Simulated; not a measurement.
# Charge state +1 of Ta_Si in SiC (F-43m), part 2 of 2

Aim: the structure, spin and electronic states of Ta_Si in SiC (F-43m) with charge +1. The model is a cell of 54 host atoms with 1 Si taken out and 1 Ta put in.

Plane-wave PAW DFT, r2SCAN; relaxation and single points of a defect supercell at fixed charge in a uniform background.

So far: The structure; Relaxation, r2SCAN.

### 3. Levels and charges at this geometry

Level of this step: plane-wave PAW DFT, r2SCAN; single point of a charged defect supercell on the structure relaxed with r2SCAN; PAW set soft_1.

This run also reports how far each state near the gap is spread.

qp1.point/input.yaml reads:

```yaml
crystal:
  checkpoint: "../qp1.relax.run"
  host: checkpoint
total_charge: 1
basis:
  ecutwfc: 500
  xc_grid: 2
hamiltonian:
  xc: r2scan
  pseudopotentials: { kind: paw, paw: { folder: soft_1 } }
kpoints:
  mp_grid: { grid: [2, 2, 2], shift: [0.5, 0.5, 0.5] }
scf:
  occupations: { method: fixed }
  max_iter: 80
output:
  forces: true
  eigenvalues: true
  charged_corrections:
    epsilon: 7.06
    static_epsilon: 10.43
    defect_position: [0.333333, 0.666667, 0.666667]
  eigenstates: { localisation: true }
  populations: true
  band_densities: [{ bands: [v1, v1] }, { bands: [c1, c1] }]
  write_density: true
  write_potential: true
  volumetric_format: npy
  elf: true
checkpoint:
  read: "../qp1.relax.run"
  write: "../qp1.point.run"
  compress: false
  write_wavefunctions: false
  write_every: 100000
```

Launch:

```sh
> dft run input.yaml --threads 4 --pin off --max-ram 7536MiB --backend cpu --events-out ev --progress --plain --runs-dir out
```

Numbers of over 12 decimals in the logs are rounded to 6 here.

Output:

```text
[...]
crystal.checkpoint: the structure is that of <dir>, a `relax` run, at its step 5: its result, under r2scan at a charge of 1 e; 54 atoms read, 0 with a starting moment; crystal.structure_sha256 for this input is
[...]
Crystal: 54 atoms, lattice volume = 558.142 Å³
Basis set: ecut = 500 eV, 14163 PW (Γ), exchange–correlation on 144×144×144 points (8 copies of the dense FFT grid, shifted against one another)
Bands: 166, of which v1, the nominal top of the filled ones, is band 112 counted from 1 (111 counted from 0)
Symmetry: 1 space group operations
[...]
k-points: 4 of 8 (time reversal used)
[...]
SCF iter   1: F=—  HF=-33380.684312 eV  |F-HF|=—  |Δ(HF+E_count)|=         —  Δρ=1.59e-6  dr2=1.24e-8  dr2_τ=2.52e-10  ethr=1.75e-11  ⟨swp⟩=3.0  Hψ=1560  notcnv=0
[...]
SCF iter   2: F=-33380.684312 eV  HF=-33380.684312 eV  |F-HF|=2.95e-9  |Δ(HF+E_count)|=   4.91e-9  Δρ=1.02e-6  dr2=5.25e-9  dr2_τ=9.73e-11  ethr=5.54e-12  ⟨swp⟩=7.0  Hψ=3204  notcnv=0
SCF 1 converged in 2 iterations: F = -33380.684312 eV  dr2 = 5.25e-9
[...]
SCF converged after 2 iterations
Free energy (F): -33380.684312 eV
[...]
Internal energy: -33380.684312 eV  (E = F + TS)
E sigma→0 (E₀):  -33380.684312 eV
Fermi energy:    9.567425 eV
[...]
--- Forces (eV/Å), atoms counted from 1 ---
  atom   1  Si    -0.00062026    -0.00116256    -0.00001415
  atom   2  C      0.00043489     0.00067027     0.00006435
  [... 2 atoms left out ...]
  atom   5  Si    -0.00122937    -0.00085296     0.00309371
  [... 11 atoms left out ...]
  atom  17  Si    -0.00215400    -0.00385503    -0.00160504
  atom  18  C     -0.00432269    -0.00571810    -0.00020978
  [... 2 atoms left out ...]
  atom  21  Si     0.00077682    -0.00229654     0.00170098
  [... 7 atoms left out ...]
  atom  29  Si    -0.00065317     0.00319544    -0.00103550
  atom  30  C      0.00016805    -0.00059923    -0.00173316
  [... 2 atoms left out ...]
  atom  33  Si    -0.00035166    -0.00053580    -0.00066405
  atom  34  C     -0.00201890     0.00438106    -0.00224237
  atom  35  Ta     0.00621276    -0.00105934     0.00415991
  atom  36  C     -0.00042454    -0.00095561    -0.00147706
  [... 18 atoms left out ...]
  max |Σ_I F_I| component: 7.79e-3 eV/Å
--- Charged-cell corrections in eV (Makov–Payne, q = +1.000 e, ε = 7.060 of the electrons, 10.430 with the ions) ---
[...]
E_corr1          = +0.357746  (monopole, q²α_M/2εL)
  F Makov-Payne    = n/a  (the rows are of the electrons' constant alone; dft place-levels tells what screens the charge)
[...]
--- Band table (eV) ---
[...]
[... further k-points left out ...]
--- Löwdin populations: 54 sites ---
  site symbol       q [e]
     0     Si      2.9355
     1      C      4.9622
  [... 2 atoms left out ...]
     4     Si      2.9377
  [... 11 atoms left out ...]
    16     Si      2.9363
    17      C      4.9222
  [... 2 atoms left out ...]
    20     Si      2.9376
  [... 7 atoms left out ...]
    28     Si      2.9363
    29      C      4.9221
  [... 2 atoms left out ...]
    32     Si      2.9363
    33      C      4.9222
    34     Ta     11.7424
    35      C      4.9229
  [... 18 atoms left out ...]
  spilling = 0.009531 (of n_electrons = 224.000000)
--- Band densities, each state counted as filled ---
  window                                       electrons  max residual (eV)  cut levels
  bands: [v1, v1]                               2.000000             3.4e-9           1
  bands: [c1, c1]                               2.000000             9.0e-5           1
```

Elapsed: 25 s, on 4 threads of Arm Neoverse V1, shared host; peak memory 2.4 GiB.

States next to the filling edge at the first k-point, on the run's own zero (eigenstates.tsv). The participation number counts the atoms that a state is spread over, of 54; bands count from 0.

| spin | band | energy (eV) | occupation | participation | largest share on | share |
| --- | --- | --- | --- | --- | --- | --- |
| both | 106 | 8.861 | 2.00 | 36.9 | C22 | 0.04 |
| both | 107 | 8.999 | 2.00 | 38.6 | C38 | 0.05 |
| both | 108 | 9.079 | 2.00 | 40.7 | C54 | 0.05 |
| both | 109 | 9.080 | 2.00 | 40.7 | C24 | 0.05 |
| both | 110 | 9.567 | 2.00 | 35.5 | C38 | 0.05 |
| both | 111 | 9.567 | 2.00 | 35.5 | C38 | 0.05 |
| both | 112 | 12.217 | 0.00 | 5.8 | Ta35 | 0.40 |
| both | 113 | 12.218 | 0.00 | 5.8 | Ta35 | 0.40 |
| both | 114 | 12.427 | 0.00 | 35.9 | Ta35 | 0.09 |
| both | 115 | 12.666 | 0.00 | 37.7 | Ta35 | 0.09 |
| both | 116 | 12.666 | 0.00 | 37.7 | Ta35 | 0.09 |

Under r2SCAN at the first k-point of a 2×2×2 shifted mesh, the highest filled state is spread over 36 of 54 atoms, and the lowest empty one, 2.65 eV above it, is spread over 6 of 54 atoms.

Valence electrons by atom (Löwdin), nearest atoms first, with the excess over far atoms of the same element, which can also hold differences between inequivalent host sites (the log counts sites from 0):

| atom | distance from the centre (Å) | electrons | excess |
| --- | --- | --- | --- |
| Ta35 | 0.01 | 11.742 | - |
| C18 | 2.00 | 4.922 | -0.037 |
| C34 | 2.00 | 4.922 | -0.037 |
| C30 | 2.01 | 4.922 | -0.037 |
| C36 | 2.02 | 4.923 | -0.036 |
| Si17 | 3.11 | 2.936 | 0.003 |
| Si33 | 3.11 | 2.936 | 0.003 |
| Si5 | 3.11 | 2.938 | 0.004 |

Smooth density of the highest filled band in the ac plane at fractional y = 0.667, through the centre, with atoms of Si and Ta within 0.45 Å of it.

Ten steps, logarithmic in the rise over the least value, from '_' (0.01 × 1e-2 Å⁻³) to '@' (2.25 × 1e-2 Å⁻³), each cell a mean:
```
--::..::--====--..::::..::--====--------..::--==--::
++++==::....::..::----::......::--++****==::......--
**##**==::......--==++==--..__..--**##%%**==::..::==
**####**==::::--====****++--....--++##%%%%**==::::==
++##%%##**==--++++==++****++--....==**%%@@##++==::--
--==**##**++==**##++==++****++--..::==**%%%%**++--::
::::::==++**********====++++++==::::::--++******==--
::..__..--++****==++****++====--::::::::--==++++==::
----::____::======++####++--::..::----::::::----::::
****++--..__..--++**++++==--....--++****==::....::==
##%%##**==..__..==****++--::....==**####**==::..::++
**%%@@%%**==..__::==****++==::..--**##%%%%##++::::==
++%%@@@@%%**==..__::++####**==::::==**%%@@%%##++::::
--++%%@@@@%%**==____--**%%##**==::::==##@@@@%%##==::
..::++##%%%%##++::..::++######++--::::==##%%%%##**--
::..::++**####++::::::--++****++--::::::==**####**--
----::::======--::----::--====--::----------======::
****++--::::::::--====--::::::..--++**++==::::::::==
##%%##**==::__..==++**++==::....--**####**==::..::==
**%%@@%%**==::..--++####**++--..::++##%%%%**==::::==
++%%@@@@%%**==::--==##%%%%##++--..==**%%@@%%**++----
--++%%@@@@%%**--::--++%%@@%%##++::::==**%%@@%%**==::
::::++##%%%%##++::::::++##%%%%##==::..--**%%%%##**--
::..::==**##**++::::::--++**##**==--::..--++****++--
```
Columns run along a (9.2 Å), rows up along c (9.2 Å). Atoms in or near the plane, at fractional coordinates: Si at (0.00, 0.01), Si at (0.00, 0.33), Si at (0.00, 0.67), Si at (0.33, 0.01), Si at (0.33, 0.33), Ta at (0.33, 0.67), Si at (0.67, 0.00), Si at (0.67, 0.33), Si at (0.67, 0.67).

Smooth density of the lowest empty band in the ac plane at fractional y = 0.667, through the centre, with atoms of Si and Ta within 0.45 Å of it.

Ten steps, logarithmic in the rise over the least value, from '_' (0.001 Å⁻³) to '@' (0.054 Å⁻³), each cell a mean:
```
----++++++++++++==::==========++==::..--======++++++
++==++**********++====++++++++++++==..::======++****
**====++**********====++++++++++====::::--====++++**
**++--==**######**++--==++++++++==----::--====++++**
**++--==++##%%####++==--==++++++==------========++**
++==--==++##%%@@%%##++==--==++++++----======----++++
====--==++##@@@@@@@@%%**==--======::::--==--::..::==
::--====++**%%@@%%@@@@##**++++++--....::::::::......
..::==++****##%%%%@@@@%%##******++--..::--::::------
--..==++****##%%%%@@@@@@%%##******==..::--------====
--::::==++****######%%%%####****++==::..----------==
--::..::==++********************++==::..------------
----::::::==++++++========++++**++==::..::----------
::::::::::::--++==----------==++++==....::::::::----
____::::::::..::----============--::....----::......
____::::------::..::++++++******==::..----------::..
__..::------====::..==************==..::--========--
::..::------==--::__--++++++++****==::..----========
--..::----------::..::--==++++++++==::..::----======
--::::----------::::----==========--::----------====
----::----------::--==============--::--====--::--==
--::::::::::----::::======------==--::--====--..::--
::................::------::....::..__..::--::..__..
..::----------::....::----------..____::::::------::
```
Columns run along a (9.2 Å), rows up along c (9.2 Å). Atoms in or near the plane, at fractional coordinates: Si at (0.00, 0.01), Si at (0.00, 0.33), Si at (0.00, 0.67), Si at (0.33, 0.01), Si at (0.33, 0.33), Ta at (0.33, 0.67), Si at (0.67, 0.00), Si at (0.67, 0.33), Si at (0.67, 0.67).

Electrostatic potential energy in the ac plane at fractional y = 0.667, through the centre, with atoms of Si and Ta within 0.45 Å of it. With pseudopotentials it is smooth inside the atoms' cores, unlike the true potential.

Ten even steps from '0' (-27 eV) to '9' (11 eV), each cell a mean:
```
31279983130489961330699841
21379997411589996211699985
87789999877899999877899999
98899999998899999998899999
97679876788678988986689888
67778731247768853477568633
14788610003788720126888501
61589720000489831632799614
41279961000279961330599841
11379985200269996311589984
76789998754579999866899999
98889999988889999998899999
98668988898789988986689888
67657863478668853577568733
14788830126778720126888501
61489841541799831632799614
41279972240489961330599841
11379997311489996211589985
76789999866799999866799999
98889999998899999988899999
98668988897579988986689888
57657852367568843577568632
14788830115888710127888501
61589951651699822732899614
```
Columns run along a (9.2 Å; values clipped at the 3rd and 97th percentile), rows up along c (9.2 Å). Atoms in or near the plane, at fractional coordinates: Si at (0.00, 0.01), Si at (0.00, 0.33), Si at (0.00, 0.67), Si at (0.33, 0.01), Si at (0.33, 0.33), Ta at (0.33, 0.67), Si at (0.67, 0.00), Si at (0.67, 0.33), Si at (0.67, 0.67).

From the caveats of place-levels on the r2SCAN run of this state at a 2×2×2 shifted mesh, each cut to its opening words:

- charge +1: it parts from the run at its places by a charge that spreads by about 2 Å along one vector (1.3 Å or more is wide), by its potential at epsilon 7.06, taken for [...]

### 4. What came out

- charge: +1
- total moment: none, the run has no spin polarisation
- energy gained in the first finished relaxation of this state as set up: 3.50 eV, from the randomly displaced start
- largest displacement from the ideal sites: 0.12 Å
- neighbours of Ta35: C 2.01, C 2.01, C 2.01, C 2.01, Si 3.11, Si 3.12, Si 3.12, Si 3.12, Si 3.12, Si 3.12, Si 3.12, Si 3.12, Si 3.12, Si 3.12 Å
- move of Ta35 off its site: 0.00 Å
- highest filled state at the first k-point: spread over 36 of 54 atoms
- lowest empty state at the first k-point: 2.65 eV above it, spread over 6 of 54 atoms

At charge +1 the cell relaxes by 3.50 eV from its start (a figure that depends in part on that start) in its first finished relaxation; after the last one (r2SCAN) atoms stand up to 0.12 Å from the ideal sites; at the first k-point the highest filled state is spread over 36 of 54 atoms and the lowest empty one lies 2.65 eV above it. place-levels (r2SCAN) holds charge +1 at 0 μB, and puts (+1/0) at 1.76 eV (with band filling) (no change of the lowest state) above the valence top, with a gap of 1.71 eV. The energy fell by 3.495 eV from the randomly displaced start; against the sites as typed, C36 ends farthest off, by 0.12 Å, once the mean shift is taken out. Against a neutral run at the same places, place-levels reads the difference in charge as wide (2.03 Å where it is widest against the cell, wide from 1.31 Å); the carrier so read can be that of either run. Limits: r2SCAN makes the gap too small and tends to spread out bound carriers; spin–orbit coupling, which can matter with heavy atoms, is left out.

[Logs are printed without paths, hosts, clocks, repeated set-up lines and the standing remarks that a program may print on its own settings, such as how far it seeks lower states.]

[Hosts, paths, dates, database ids (printed as entryN), source tags and the programs' standing remarks are cut or masked in the printed files.]

[A defect's name tells the site on which it was built; relaxed atoms can leave that site.]

[For some hosts the program warned that the k-mesh of the response run may be too coarse for force constants and the static dielectric constant; such warnings are not shown here.]
